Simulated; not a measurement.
# Charge state −1 of N_Al in AlN (P6_3mc), part 2 of 2

How does the lattice of AlN (P6_3mc) respond to N_Al at charge −1, and which states lie at the filling edge? The model is a cell of 72 host atoms with 1 Al taken out and 1 N put in.

Plane-wave PAW DFT, r2SCAN; relaxation and single points of a defect supercell at fixed charge in a uniform background.

So far: Set-up; Geometry, r2SCAN.

## (2) Geometry, r2SCAN (continued)

Level of this step: plane-wave PAW DFT, r2SCAN; relaxation of all atoms of a defect supercell at fixed charge in a uniform background.

The steps of the relaxation:

```
step  energy less that of the first step (eV)  largest force component (eV/Å)
   1                                   0.0000                          3.6130
   2                                  -2.2839                          2.0361
   3                                  -3.2221                          0.4786
   4                                  -3.2845                          0.6062
   5                                  -3.3405                          0.8167
   6                                  -3.5706                          0.6297
   7                                  -3.4425                          3.3274
   8                                  -3.7280                          0.9079
   9                                  -3.8339                          0.2570
  10                                  -3.8516                          0.6176
  11                                  -3.8856                          0.2143
  12                                  -3.9033                          0.5258
  13                                  -3.9240                          0.2644
  14                                  -3.9071                          0.3554
  15                                  -3.9297                          0.2099
  16                                  -3.9123                          0.3083
  17                                  -3.9336                          0.0829
  18                                  -3.9342                          0.0252
  19                                  -3.9344                          0.0299
  20                                  -3.9345                          0.0217
  21                                  -3.9345                          0.0117
```

Relaxation steps 7, 14, 16 were tried and not accepted.

The atoms that moved most (Å, from the sites as typed, ahead of the random displacement, the mean shift of all atoms taken out):

```
atom      dx      dy      dz  length
 N34   0.437  -0.577  -0.016   0.724
 N40   0.009   0.013   0.410   0.411
 N11  -0.139  -0.086  -0.109   0.197
 N43   0.000   0.171  -0.072   0.186
Al33  -0.032   0.031  -0.164   0.170
Al38  -0.016   0.024  -0.140   0.143
Al26  -0.015  -0.087   0.036   0.096
 N36  -0.015   0.020  -0.078   0.082
```

The largest force component ends at 0.0117 eV/Å, within the tolerance of 0.02 eV/Å. The energy fell by 3.93 eV, counted from the randomly displaced start.

Neighbours of N34 at the end:

```
atom  distance (Å)
 N35         1.304
 N11         2.272
 N40         2.438
Al26         2.461
 N43         2.659
Al58         2.781
Al37         2.807
Al33         2.866
 Al2         2.881
```

Among the atoms that came to bonding distance: N35–N34 1.30 Å (from 1.89).

## (3) Single point on the relaxed structure

Defect states can disperse in a cell of this size, so the energy is taken again at a 2×2×2 shifted mesh, on the relaxed structure. This run also reports how far each state near the gap is spread, and the spin density at the nuclei.

The sampling is now a 2×2×2 shifted mesh.

qm1_M1.point/input.yaml

```yaml
crystal:
  checkpoint: "../qm1_M1.relax.run"
  host: checkpoint
total_charge: -1
basis:
  ecutwfc: 500
  xc_grid: 2
hamiltonian:
  xc: r2scan
kpoints:
  mp_grid: { grid: [2, 2, 2], shift: [0.5, 0.5, 0.5] }
magnetization:
  spin_polarized: true
  initial_magnetization: 1
  spin_locking: { lock_magnetization: hard }
scf:
  occupations: { method: fermi_dirac, width: 0.01 }
  max_iter: 60
output:
  forces: true
  eigenvalues: true
  charged_corrections:
    epsilon: [4.48, 4.48, 4.71]
    static_epsilon: [8.13, 8.13, 9.66]
    defect_position: [0.444444, 0.555556, 0.499602]
  eigenstates: { localisation: true }
  populations: true
  efg: {}
checkpoint:
  read: "../qm1_M1.relax.run"
  write: "../qm1_M1.point.run"
  compress: false
  write_wavefunctions: false
  write_every: 100000
```

The run is started by

```
> dft run input.yaml --threads 4 --pin off --max-ram 7536MiB --backend cpu --events-out ev --progress --plain --runs-dir out
```

Numbers of over 12 decimals in the logs are rounded to 6 here.

What it wrote:

```text
[...]
crystal.checkpoint: the structure is that of <dir>, a `relax` run, at its step 21: its result, under r2scan at a charge of -1 e; 72 atoms read, 0 with a starting moment; crystal.structure_sha256 for this input is
[...]
Crystal: 72 atoms, lattice volume = 749.039 Å³
Basis set: ecut = 500 eV, 18913 PW (Γ), exchange–correlation on 144×144×150 points (8 copies of the dense FFT grid, shifted against one another)
Bands: 218, of which v1, the nominal top of the filled ones, is band 146 counted from 1 (145 counted from 0)
Symmetry: 1 space group operations
[...]
k-points: 4 of 8 (time reversal used)
[...]
Stability of the state it starts from, as read at its close in the collinear treatment: not read, because the mixer in use, unlike msr1, does not test its closes by its own steps (another_mixer); its run was given moments
Starting moments: Σ|m| = 1 μB on 72 of 72 sites; this step starts from the density that it was given
[...]
SCF iter  10: F=-33250.563004 eV  HF=-33250.563004 eV  |F-HF|=2.09e-8  |Δ(HF+E_count)|=   1.17e-7  Δρ=1.05e-6 (↑1.05e-6 ↓9.39e-7)  dr2=1.05e-8  dr2_τ=1.88e-10  dr2_m=8.38e-10  M=1.000 μB ∫|m|=1.349 μB  ethr=1.81e-11  ⟨swp⟩=4.4  Hψ=5102  notcnv=0
SCF 1 converged in 10 iterations: F = -33250.563004 eV  dr2 = 1.05e-8
[...]
this state was not tested for a lower state beside it, because the mixer in use, unlike msr1, does not test its closes by its own steps (another_mixer; see scf.mixing.algorithm and scf.lower_state_search)
SCF converged after 10 iterations
Magnetization: 1.0000 μB (146.0000 up, 145.0000 down)
Absolute magnetization: 1.3525 μB (∫|ρ↑−ρ↓|, with the PAW one-centre terms)
[...]
Per-site moments (μB) at R_I (Å): [(5.035592456043892e-5, 0.772513), (0.000631426, 0.751766), (0.00142895, 0.766755), [... 69 left out ...]
Free energy (F): -33250.563004 eV
[...]
Internal energy: -33250.563004 eV  (E = F + TS)
E sigma→0 (E₀):  -33250.563004 eV
Fermi energy:    8.876292 (↑ 8.876292, ↓ 8.958100) eV
[...]
--- Forces (eV/Å), atoms counted from 1 ---
  atom   1  Al     0.02315035    -0.02056591    -0.02205578
  atom   2  Al    -0.02258227     0.00397355    -0.01178298
  [... 7 atoms left out ...]
  atom  10  Al    -0.04434160     0.02222659    -0.00584147
  atom  11  N      0.03195495    -0.05922516     0.02021653
  [... 1 atom left out ...]
  atom  13  Al     0.04205703    -0.00019928     0.00143720
  [... 20 atoms left out ...]
  atom  34  N      0.01013284     0.01207577    -0.12030072
  atom  35  N     -0.03839826     0.01320243     0.05986014
  [... 4 atoms left out ...]
  atom  40  N     -0.04734304     0.03211224     0.08968834
  atom  41  Al     0.03131601    -0.00210599    -0.02366205
  atom  42  Al    -0.01774051     0.01832427    -0.01658230
  atom  43  N      0.02666857     0.00403934     0.01434958
  [... 29 atoms left out ...]
  max |Σ_I F_I| component: 2.32e-2 eV/Å
--- PAW observables at the nuclei: V_zz in 10²¹ V/m², potentials from the cell's mean, atoms counted from 1 ---
  [... 2 lines on atoms farther from the defect left out ...]
  atom   2  Al V_zz =    -1.719879   η = 0.4416   by run symmetry: allowed
            electrostatic potential = -1231.086639 V   contact ρ = 10063.825953 e/Å³   contact ρ_s (e/Å³): all electrons +0.036003, valence +0.035162
  [... 14 lines on atoms farther from the defect left out ...]
  atom  10  Al V_zz =    -2.028630   η = 0.5573   by run symmetry: allowed
[...]
atom  11  N  V_zz =    +3.803969   η = 0.2083   by run symmetry: allowed
[...]
atom  13  Al V_zz =    -2.177654   η = 0.4880   by run symmetry: allowed
[...]
atom  34  N  V_zz =    +9.309136   η = 0.3190   by run symmetry: allowed
[...]
atom  35  N  V_zz =    +3.365602   η = 0.9986   by run symmetry: allowed
[...]
atom  40  N  V_zz =    +1.103111   η = 0.0706   by run symmetry: allowed
[...]
atom  41  Al V_zz =    -2.110436   η = 0.1380   by run symmetry: allowed
[...]
atom  42  Al V_zz =    -2.868544   η = 0.1571   by run symmetry: allowed
[...]
atom  43  N  V_zz =    -0.686806   η = 0.7723   by run symmetry: allowed
[...]
F Makov-Payne    = n/a  (the rows are of the electrons' constant alone; dft place-levels tells what screens the charge)
[...]
--- Band table (eV; the first three rows and the last of 8) ---
[...]
[... further k-points left out ...]
--- Löwdin populations: 72 sites ---
  site symbol       q [e]    m [muB]
     0     Al      1.8538     0.0001
     1     Al      1.8519     0.0043
  [... 7 atoms left out ...]
     9     Al      1.8552     0.0018
    10      N      5.9667    -0.1022
  [... 1 atom left out ...]
    12     Al      1.8437     0.0009
  [... 20 atoms left out ...]
    33      N      5.0135     0.7947
    34      N      5.5309     0.1454
  [... 4 atoms left out ...]
    39      N      6.0467    -0.0165
    40     Al      1.8634    -0.0003
    41     Al      1.8613    -0.0006
    42      N      6.0884     0.0853
  [... 29 atoms left out ...]
  spilling = 0.009000 (of n_electrons = 291.000000)
```

It took 3.5 min on 4 threads of Arm Neoverse V1, shared host; peak memory 4.6 GiB.

Under r2SCAN at a 2×2×2 shifted mesh the largest force component on this structure is 0.12 eV/Å, so it isn't at rest in these settings.

From eigenstates.tsv, first k-point; energies on the run's zero. The participation number counts the atoms that a state is spread over, of 72; bands count from 0.

```
spin  band  energy (eV)  occupation  participation  largest share on  share
down   139        6.459        1.00           32.7               N43   0.10
down   140        6.522        1.00           18.4               N43   0.18
down   141        6.603        1.00           13.5               N43   0.23
down   142        6.997        1.00            7.2               N11   0.33
down   143        7.678        1.00            3.2               N43   0.55
down   144        7.958        1.00            5.8               N40   0.34
down   145        9.952        0.00            3.7               N34   0.48
down   146       10.215        0.00            3.1               N34   0.54
down   147       12.768        0.00           63.5              Al58   0.03
down   148       12.872        0.00           66.4              Al33   0.02
down   149       12.918        0.00           64.0                N7   0.03
  up   140        6.504        1.00           25.6               N43   0.13
  up   141        6.578        1.00           16.2               N43   0.20
  up   142        6.973        1.00            9.5               N11   0.25
  up   143        7.181        1.00            7.2               N43   0.26
  up   144        7.947        1.00            5.6               N40   0.35
  up   145        8.297        1.00            4.8               N43   0.32
  up   146        9.432        0.00            4.5               N34   0.40
  up   147       12.758        0.00           63.6              Al58   0.03
  up   148       12.855        0.00           66.2              Al33   0.02
  up   149       12.913        0.00           64.1                N7   0.03
  up   150       13.004        0.00           62.5              Al22   0.03
```

Under r2SCAN at the first k-point of a 2×2×2 shifted mesh, the highest filled state is spin up, spread over 5 of 72 atoms, and the lowest empty one, 1.14 eV above it, is spin up, spread over 5 of 72 atoms.

Löwdin populations of the atoms near the centre, and their excess over far atoms of the same element, which can also hold differences between inequivalent host sites (the log counts sites from 0):

```
atom  distance from the centre (Å)  electrons  excess
 N34                          0.72      5.014  -1.077
 N35                          1.90      5.531  -0.559
 N11                          2.08      5.967  -0.124
 N43                          2.08      6.088  -0.002
 N40                          2.31      6.047  -0.044
Al41                          3.05      1.863   0.009
Al10                          3.07      1.855   0.001
Al42                          3.07      1.861   0.007
```

The largest moments in the atoms' spheres: N34 0.38, N11 -0.07, N35 0.07, N43 0.06, N27 0.01, N40 -0.01 μB.

Contact couplings A = (2/3) μ0 ge μB gN μN ρs / (2S h), for each element's most abundant magnetic isotope:

```
atom  isotope  distance from the centre (Å)  contact spin density (e/Å³)  A (MHz)
Al26     27Al                          3.17                        0.323     55.8
 N34      14N                          0.72                        0.642     30.7
Al33     27Al                          3.18                        0.157     27.0
Al58     27Al                          3.14                        0.132     22.8
 N43      14N                          2.08                        0.345     16.5
 N11      14N                          2.08                       -0.182     -8.7
 Al2     27Al                          3.08                       0.0360      6.2
 Al9     27Al                          3.09                       0.0271      4.7
Al66     27Al                          3.09                      -0.0252     -4.4
 N27      14N                          4.75                       0.0862      4.1
```

From the caveats of place-levels on the r2SCAN run of this state at a 2×2×2 shifted mesh, each cut to its opening words:

- charge −1 (1 μB): flagged: stability check not made

## (4) Results

* charge: −1
* total moment: 1.00 μB, locked in the input
* energy gained in the first finished relaxation of this state as set up: 3.93 eV, from the randomly displaced start
* largest displacement from the ideal sites: 0.72 Å
* neighbours of N34: N 1.30, N 2.27, N 2.44, Al 2.46, N 2.66, Al 2.78, Al 2.81 Å
* move of N34 off its site: 0.72 Å
* highest filled state at the first k-point: spin up, spread over 5 of 72 atoms
* lowest empty state at the first k-point: 1.14 eV above it, spin up, spread over 5 of 72 atoms
* largest contact hyperfine coupling: 56 MHz (27Al, Al26)

What this shows: At charge −1 the cell relaxes by 3.93 eV from its start (a figure that depends in part on that start) in its first finished relaxation; after the last one (r2SCAN) atoms stand up to 0.72 Å from the ideal sites; at the first k-point the highest filled state is spread over 5 of 72 atoms and the lowest empty one lies 1.14 eV above it. place-levels (r2SCAN) holds charge −1 at 1 μB. The energy fell by 3.935 eV from the randomly displaced start; against the sites as typed, N34 ends farthest off, by 0.72 Å, once the mean shift is taken out. N34 ends 0.72 Å from where it was put, so the defect's name tells the start alone. Against a neutral run at the same places, place-levels reads the difference in charge as narrow (1.13 Å where it is widest against the cell, wide from 1.40 Å); the carrier so read can be that of either run. What this leaves open: r2SCAN makes the gap too small and tends to spread out bound carriers; force components of up to 0.12 eV/Å remain in a run at the final settings.

[Logs are printed without paths, hosts, clocks, repeated set-up lines and the standing remarks that a program may print on its own settings, such as how far it seeks lower states.]

[Hosts, paths, dates, database ids (printed as entryN), source tags and the programs' standing remarks are cut or masked in the printed files.]

[A defect's name tells the site on which it was built; relaxed atoms can leave that site.]

[For some hosts the program warned that the k-mesh of the response run may be too coarse for force constants and the static dielectric constant; such warnings are not shown here.]
